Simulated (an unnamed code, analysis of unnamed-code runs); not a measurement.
# MgS (Fm-3m): Sn_Mg, q = 0

Aim: the structure, spin and electronic states of Sn_Mg in MgS (Fm-3m) with charge 0. The model is a cell of 64 host atoms with 1 Mg taken out and 1 Sn put in.

Method: plane-wave PAW DFT, PBEsol; relaxation and single points of a defect supercell, in the unnamed code.

## (1) The starting structure

The cell holds 64 atoms: 31 Mg, 32 S and 1 Sn. Cell: a = 10.364 Å, b = 10.364 Å, c = 10.364 Å, α = 90.0°, β = 90.0°, γ = 90.0°. It derives from MgS (space group Fm-3m). Nearest the centre at fractional (0.500, 0.500, 0.500): Sn57 at 0.00 Å, S63 at 2.59 Å, S62 at 2.59 Å, S61 at 2.59 Å, S31 at 2.59 Å, S46 at 2.59 Å, S53 at 2.59 Å, Mg58 at 3.66 Å.

As a file:

```xyz
64
Lattice="10.3640 0.0000 0.0000 0.0000 10.3640 0.0000 0.0000 0.0000 10.3640" Properties=species:S:1:pos:R:3 pbc="T T T"
Mg    0.0000    0.0000    0.0000
Mg    0.0000    2.5910    2.5910
Mg    2.5910    0.0000    2.5910
Mg    2.5910    2.5910    0.0000
S     0.0000    0.0000    2.5910
S     0.0000    2.5910    0.0000
S     2.5910    0.0000    0.0000
S     2.5910    2.5910    2.5910
Mg    0.0000    0.0000    5.1820
Mg    0.0000    2.5910    7.7730
Mg    2.5910    0.0000    7.7730
Mg    2.5910    2.5910    5.1820
S     0.0000    0.0000    7.7730
S     0.0000    2.5910    5.1820
S     2.5910    0.0000    5.1820
S     2.5910    2.5910    7.7730
Mg    0.0000    5.1820    0.0000
Mg    0.0000    7.7730    2.5910
Mg    2.5910    5.1820    2.5910
Mg    2.5910    7.7730    0.0000
S     0.0000    5.1820    2.5910
S     0.0000    7.7730    0.0000
S     2.5910    5.1820    0.0000
S     2.5910    7.7730    2.5910
Mg    0.0000    5.1820    5.1820
Mg    0.0000    7.7730    7.7730
Mg    2.5910    5.1820    7.7730
Mg    2.5910    7.7730    5.1820
S     0.0000    5.1820    7.7730
S     0.0000    7.7730    5.1820
S     2.5910    5.1820    5.1820
S     2.5910    7.7730    7.7730
Mg    5.1820    0.0000    0.0000
Mg    5.1820    2.5910    2.5910
Mg    7.7730    0.0000    2.5910
Mg    7.7730    2.5910    0.0000
S     5.1820    0.0000    2.5910
S     5.1820    2.5910    0.0000
S     7.7730    0.0000    0.0000
S     7.7730    2.5910    2.5910
Mg    5.1820    0.0000    5.1820
Mg    5.1820    2.5910    7.7730
Mg    7.7730    0.0000    7.7730
Mg    7.7730    2.5910    5.1820
S     5.1820    0.0000    7.7730
S     5.1820    2.5910    5.1820
S     7.7730    0.0000    5.1820
S     7.7730    2.5910    7.7730
Mg    5.1820    5.1820    0.0000
Mg    5.1820    7.7730    2.5910
Mg    7.7730    5.1820    2.5910
Mg    7.7730    7.7730    0.0000
S     5.1820    5.1820    2.5910
S     5.1820    7.7730    0.0000
S     7.7730    5.1820    0.0000
S     7.7730    7.7730    2.5910
Sn    5.1820    5.1820    5.1820
Mg    5.1820    7.7730    7.7730
Mg    7.7730    5.1820    7.7730
Mg    7.7730    7.7730    5.1820
S     5.1820    5.1820    7.7730
S     5.1820    7.7730    5.1820
S     7.7730    5.1820    5.1820
S     7.7730    7.7730    7.7730
```

Screening for the image-charge correction: ε∞ = 5.53, ε0 = 14.81, from a response run on this crystal (DFPT, PBEsol) at that run's own cell.

The cell's shortest repeat is 10.4 Å.

## (2) Relaxing the atoms, PBEsol

Each atom starts 0.05 Å or so off its site in a random direction: a symmetric start keeps its symmetry, and would miss off-centre moves and Jahn–Teller distortions. Forces are taken at the zone centre alone.

Input file q0.relax_smeared/input.yaml:

```yaml
crystal:
  lattice:
    - [5.1819804, 0.0, 0.0]
    - [0.0, 5.1819804, 0.0]
    - [0.0, 0.0, 5.1819804]
  atoms:
    - { symbol: Mg, position: [0.0, 0.0, 0.0] }
    - { symbol: Mg, position: [0.0, 0.5, 0.5] }
    - { symbol: Mg, position: [0.5, 0.0, 0.5] }
    - { symbol: Mg, position: [0.5, 0.5, 0.0] }
    - { symbol: S, position: [0.0, 0.0, 0.5] }
    - { symbol: S, position: [0.0, 0.5, 0.0] }
    - { symbol: S, position: [0.5, 0.0, 0.0] }
    - { symbol: S, position: [0.5, 0.5, 0.5] }
  supercell: [2, 2, 2]
  defects: [{ substitution: { at: 56, symbol: Sn } }]
basis:
  ecutwfc: 420
  xc_grid: 2
hamiltonian:
  xc: pbesol
kpoints:
  mp_grid: { grid: [1, 1, 1] }
scf:
  occupations: { method: fermi_dirac, width: 0.01 }
  max_iter: 80
output:
  forces: true
  charged_corrections: { epsilon: 5.53, static_epsilon: 14.81 }
relax:
  f_tol: 0.01
  max_steps: 80
  random_displacement: { amplitude: 0.05, seed: 4903 }
checkpoint:
  write: "../q0.relax_smeared.run"
  compress: false
  write_wavefunctions: true
  write_every: 100000
```

Started as:

```sh
> dft run input.yaml --threads 4 --pin off --max-ram 14131MiB --backend cpu --events-out ev --progress --plain --runs-dir out
```

Numbers of over 12 decimals in the logs are rounded to 6 here.

The program printed:

```text
[... repeated set-up lines and file paths are left out, and long positions are rounded to six places ...]
Engine: dft, aarch64-unknown-linux-gnu
Pseudopotentials: kind: paw
Pseudopotential: Mg, paw, valence charge 10, recommended cutoff 420 eV (normal), Mg.paw
Pseudopotential: S, paw, valence charge 6, recommended cutoff 420 eV (normal), S.paw
Pseudopotential: Sn, paw, valence charge 14, recommended cutoff 420 eV (normal), Sn.paw
Functional definition: PBEsol
  exchange = pbesol_x
  correlation = pbesol_c
Crystal: 64 atoms, lattice volume = 1113.210 Å³
Basis set: ecut = 420 eV, 21823 PW (Γ), exchange–correlation on 144×144×144 points (8 copies of the dense FFT grid, shifted against one another)
Bands: 322, of which v1, the nominal top of the filled ones, is band 258 counted from 1 (257 counted from 0)
Symmetry: 1 space group operations
k-points: 1
Non-local potential: Mg, projectors of the file, l = 0: 3, l = 1: 2, l = 2: 1
Non-local potential: S, projectors of the file, l = 0: 2, l = 1: 2, l = 2: 2
Non-local potential: Sn, projectors of the file, l = 0: 2, l = 1: 2, l = 2: 2, l = 3: 2
PAW form: soft (Blöchl's): semilocal exchange-correlation on the pseudo side does not see the compensation charge
PAW frozen core: Mg, regenerated for the run's functional, and the local potential with it (the file was generated under x = pbe(κ = 0.804, μ = 0.219515), c = pbe(β = 0.066725))
PAW frozen core: S, regenerated for the run's functional, and the local potential with it (the file was generated under x = pbe(κ = 0.804, μ = 0.219515), c = pbe(β = 0.066725))
PAW frozen core: Sn, regenerated for the run's functional, and the local potential with it (the file was generated under x = pbe(κ = 0.804, μ = 0.219515), c = pbe(β = 0.066725))
PAW one-centre angular grid: Mg, 110 points (default); XC on 64 Gauss nodes
PAW one-centre angular grid: S, 110 points (default); XC on 64 Gauss nodes
PAW one-centre angular grid: Sn, 590 points (default); XC on 64 Gauss nodes
Initial density: superposition of atomic densities (neutral atoms: chi_scale 0, normalization atom), corrected by the library's trained network
Initial wavefunctions: pseudopotential atomic-orbital guess
Functional: x = pbesol(κ = 0.804, μ = 0.123457), c = pbesol(β = 0.046)
SCF iter   1: F=—  HF=-93630.017019 eV  |F-HF|=—  |Δ(HF+E_count)|=         —  Δρ=3.53e-3  dr2=2.83e-1  ethr=1.77e-3  ⟨swp⟩=6.0  Hψ=1377  notcnv=0  defer=28
preconditioner: auto → Resta (q_TF=auto, 2.400 Å⁻¹)  ε∞=4.0  [insulator: Δε(μ)=1.479 eV  Ē_g=10.305 eV  σ=0.010 eV  W_gap=1.00  n_scr=250 (ndim 8)  ℏωp=17.9 eV  f_vac=0.000  D(μ)=0.00/eV (n_scr^D=0)  ε∞_Penn≈4.0]
SCF iter   2: F=—  HF=-93629.942578 eV  |F-HF|=—  |Δ(HF+E_count)|=   7.44e-2  Δρ=1.53e-3  dr2=4.13e-2  ethr=5.49e-5  ⟨swp⟩=3.0  Hψ=515  notcnv=0  defer=57
SCF iter   3: F=—  HF=-93629.932570 eV  |F-HF|=—  |Δ(HF+E_count)|=   1.00e-2  Δρ=4.10e-4  dr2=2.57e-3  ethr=8.00e-6  ⟨swp⟩=4.0  Hψ=402  notcnv=0  defer=57
SCF iter   4: F=—  HF=-93629.932147 eV  |F-HF|=—  |Δ(HF+E_count)|=   4.24e-4  Δρ=9.50e-5  dr2=1.49e-4  ethr=4.98e-7  ⟨swp⟩=2.0  Hψ=412  notcnv=0  defer=57
SCF iter   5: F=—  HF=-93629.935730 eV  |F-HF|=—  |Δ(HF+E_count)|=   3.58e-3  Δρ=2.10e-5  dr2=5.68e-6  ethr=2.89e-8  ⟨swp⟩=2.0  Hψ=551  notcnv=0  defer=57
SCF iter   6: F=-93629.935730 eV  HF=-93629.935730 eV  |F-HF|=2.22e-7  |Δ(HF+E_count)|=   6.58e-8  Δρ=5.11e-6  dr2=3.07e-7  ethr=4.84e-10  ⟨swp⟩=4.0  Hψ=976  notcnv=0
SCF 1 converged in 6 iterations: F = -93629.935730 eV  dr2 = 3.07e-7
  greatest PAW one-centre occupation: 1.000 electrons in one spin orbital (limit 2), on the Mg atom at site 24 (counted from 0), in its partial waves of l = 0
relax step   1: F+E_penalty+E_count = -93629.93573022 eV  Δ(F+E_penalty+E_count) = +0.000e0 eV  max|allowed force component| = 1.355e0 eV/Å  Δτ_max = 0.0000 Å  (6 SCF iters, dr2 threshold 2.50e-6 eV, accepted)
[... the SCF cycles and remarks between the steps are left out from here to the last step ...]
relax step   2: F+E_penalty+E_count = -93630.74689559 eV  Δ(F+E_penalty+E_count) = -8.112e-1 eV  max|allowed force component| = 1.938e-1 eV/Å  Δτ_max = 0.1465 Å  (5 SCF iters, dr2 threshold 1.00e-4 eV, accepted)
relax step   3: F+E_penalty+E_count = -93630.86603377 eV  Δ(F+E_penalty+E_count) = -1.191e-1 eV  max|allowed force component| = 4.792e-2 eV/Å  Δτ_max = 0.0673 Å  (5 SCF iters, dr2 threshold 2.35e-6 eV, accepted)
relax step   4: F+E_penalty+E_count = -93630.86798761 eV  Δ(F+E_penalty+E_count) = -1.954e-3 eV  max|allowed force component| = 1.373e-3 eV/Å  Δτ_max = 0.0118 Å  (5 SCF iters, dr2 threshold 1.43e-7 eV, accepted)
iter 1 solved again at ethr=7.92e-11 eV; its pass at ethr=3.10e-3 eV (dr2=4.09e-7 eV) is discarded
SCF iter   1: F=—  HF=-93630.863462 eV  |F-HF|=—  |Δ(HF+E_count)|=         —  Δρ=5.63e-6  dr2=3.89e-7  ethr=7.92e-11  ⟨swp⟩=2.0  Hψ=1051  notcnv=0  defer=57
SCF iter   2: F=—  HF=-93630.867988 eV  |F-HF|=—  |Δ(HF+E_count)|=   4.53e-3  Δρ=3.43e-6  dr2=1.40e-7  ethr=7.55e-11  ⟨swp⟩=3.0  Hψ=677  notcnv=0  defer=57
SCF iter   3: F=-93630.867988 eV  HF=-93630.867988 eV  |F-HF|=1.35e-8  |Δ(HF+E_count)|=   5.52e-9  Δρ=2.33e-6  dr2=6.45e-8  ethr=1.94e-11  ⟨swp⟩=3.0  Hψ=739  notcnv=0
SCF 5 converged in 3 iterations: F = -93630.867988 eV  dr2 = 6.45e-8
relax step   5: F+E_penalty+E_count = -93630.86798761 eV  Δ(F+E_penalty+E_count) = -8.295e-10 eV  max|allowed force component| = 1.344e-3 eV/Å  Δτ_max = 0.0000 Å  (3 SCF iters, accepted)
NSCF: frozen V_eff on 1 k-points
the band table was solved once a step of the walk had ended and its energy, with any forces and stress, was formed, with the checks that follow a solve (1367 applications of the Hamiltonian). They found nothing against the state; [...]
SCF converged after 3 iterations
Free energy (F): -93630.867988 eV
Harris-Foulkes:  -93630.867988 eV  (|F-HF|=1.35e-8)
Internal energy: -93630.867988 eV  (E = F + TS)
E sigma→0 (E₀):  -93630.867988 eV
Fermi energy:    8.345899 eV
--- Per-component energies (eV) ---
  E_band       = -10208.449308
  E_kinetic    = 6051.075228
  E_local      = -52311.945867  (includes V_loc(G=0)·N_el)
  E_nonlocal   = 3850.444949
  E_hartree    = 18838.688388
  E_xc         = -4402.937150
  E_vxc        = -4123.301569  (∫ρ·V_xc dr)
  E_paw        = -31481.606325  (= ΣΔE_a)
  E_vpaw       = -1352.117501  (= ΣTr[D̂ρ^β])
  E_aug_tail   = -0.000076  (compensation charges beyond the density's cutoff)
  E_ewald      = -34178.679082
  E_core_change = 4.091948  (= ΣΔE_core)
  E_smearing   = -0.000000  (= −TS)
  E_closure    = -0.000000  (closes the sum)
  Σ components = -93630.867988   (vs F -93630.867988, Δ=0.00e0)
--- Forces (eV/Å), atoms counted from 1 ---
  atom   1  Mg    -0.00026240     0.00011465     0.00035171
  atom   2  Mg    -0.00004928     0.00049834     0.00030688
  [... 9 atoms left out ...]
  atom  12  Mg     0.00017459     0.00056548    -0.00008679
  [... 18 atoms left out ...]
  atom  31  S      0.00000344    -0.00022574    -0.00035116
  [... 2 atoms left out ...]
  atom  34  Mg     0.00033823     0.00003718     0.00020645
  [... 7 atoms left out ...]
  atom  42  Mg    -0.00012231     0.00003639     0.00046924
  [... 3 atoms left out ...]
  atom  46  S      0.00018310    -0.00017227    -0.00026889
  [... 6 atoms left out ...]
  atom  53  S      0.00071871     0.00035862    -0.00134370
  [... 3 atoms left out ...]
  atom  57  Sn     0.00029060    -0.00012211     0.00042658
  [... 3 atoms left out ...]
  atom  61  S      0.00029443     0.00067452    -0.00097050
  atom  62  S      0.00004585    -0.00008448    -0.00004928
  atom  63  S     -0.00026565     0.00038211     0.00000807
  [... 1 atom left out ...]
  max |Σ_I F_I| component: 5.97e-5 eV/Å
--- Band table (eV) ---
  k-point 0: bands = ["-67.7051", "-67.7049", "-67.7049", "-67.7049", [... 314 left out ...] "14.2921", "14.3645", "14.3645", "14.3646"]
--- Relaxed structure (5 steps of the walk, 5 accepted, 0 SCFs on fresh bases) ---
  F+E_penalty+E_count = -93630.86798761 eV   max|allowed force component| = 1.344e-3 eV/Å
  atoms:
    - { symbol: Mg, position: [-9.436234450433175e-5, 0.000940, -0.000251] }
    - { symbol: Mg, position: [-0.000121, 0.250488, 0.249353] }
    [... 9 atoms left out ...]
    - { symbol: Mg, position: [0.247126, 0.248196, 0.499779] }
    [... 18 atoms left out ...]
    - { symbol: S, position: [0.239203, 0.500944, 0.499783] }
    [... 2 atoms left out ...]
    - { symbol: Mg, position: [0.499875, 0.248194, 0.247025] }
    [... 7 atoms left out ...]
    - { symbol: Mg, position: [0.499895, 0.248211, 0.752511] }
    [... 3 atoms left out ...]
    - { symbol: S, position: [0.499873, 0.240280, 0.499776] }
    [... 6 atoms left out ...]
    - { symbol: S, position: [0.499869, 0.500932, 0.239145] }
    [... 3 atoms left out ...]
    - { symbol: Sn, position: [0.499869, 0.500953, 0.499792] }
    [... 3 atoms left out ...]
    - { symbol: S, position: [0.499884, 0.500938, 0.760480] }
    - { symbol: S, position: [0.499875, 0.761624, 0.499760] }
    - { symbol: S, position: [0.760548, 0.500935, 0.499774] }
    [... 1 atom left out ...]
```

The job ended after 28 s (4 threads of Arm Neoverse V2, shared host; peak memory 1.4 GiB; 1.7 min of CPU time).

The steps of the relaxation:

```tsv
step	energy less that of the first step (eV)	largest force component (eV/Å)
1	0.0000	1.3545
2	-0.8112	0.1938
3	-0.9303	0.0479
4	-0.9323	0.0014
5	-0.9323	0.0013
```

The atoms that moved most (Å, from the sites as typed, ahead of the random displacement, the mean shift of all atoms taken out):

```tsv
atom	dx	dy	dz	length
S61	0.000	0.000	0.111	0.111
S62	0.000	0.111	0.000	0.111
S31	-0.111	0.000	0.000	0.111
S63	0.110	0.000	0.000	0.110
S46	0.000	-0.110	0.000	0.110
S53	0.000	0.000	-0.110	0.110
Mg28	-0.029	0.029	0.000	0.041
Mg59	0.029	0.000	0.028	0.040
```

The largest force component ends at 0.0013 eV/Å, within the tolerance of 0.01 eV/Å. The energy fell by 0.93 eV, counted from the randomly displaced start.

Neighbours of Sn57 at the end:

```tsv
atom	distance (Å)
S53	2.701
S31	2.702
S62	2.702
S46	2.702
S63	2.702
S61	2.702
Mg58	3.704
Mg27	3.704
Mg42	3.704
Mg60	3.704
Mg50	3.704
Mg59	3.704
Mg44	3.705
Mg12	3.705
Mg28	3.705
Mg19	3.705
```

(Part 1 of 2 ends here.)

[Logs are printed without paths, hosts, clocks, repeated set-up lines and the standing remarks that a program may print on its own settings, such as how far it seeks lower states.]

[Hosts, paths, dates, database ids (printed as entryN), source tags and the programs' standing remarks are cut or masked in the printed files.]

[A defect's name tells the site on which it was built; relaxed atoms can leave that site.]

[For some hosts the program warned that the k-mesh of the response run may be too coarse for force constants and the static dielectric constant; such warnings are not shown here.]
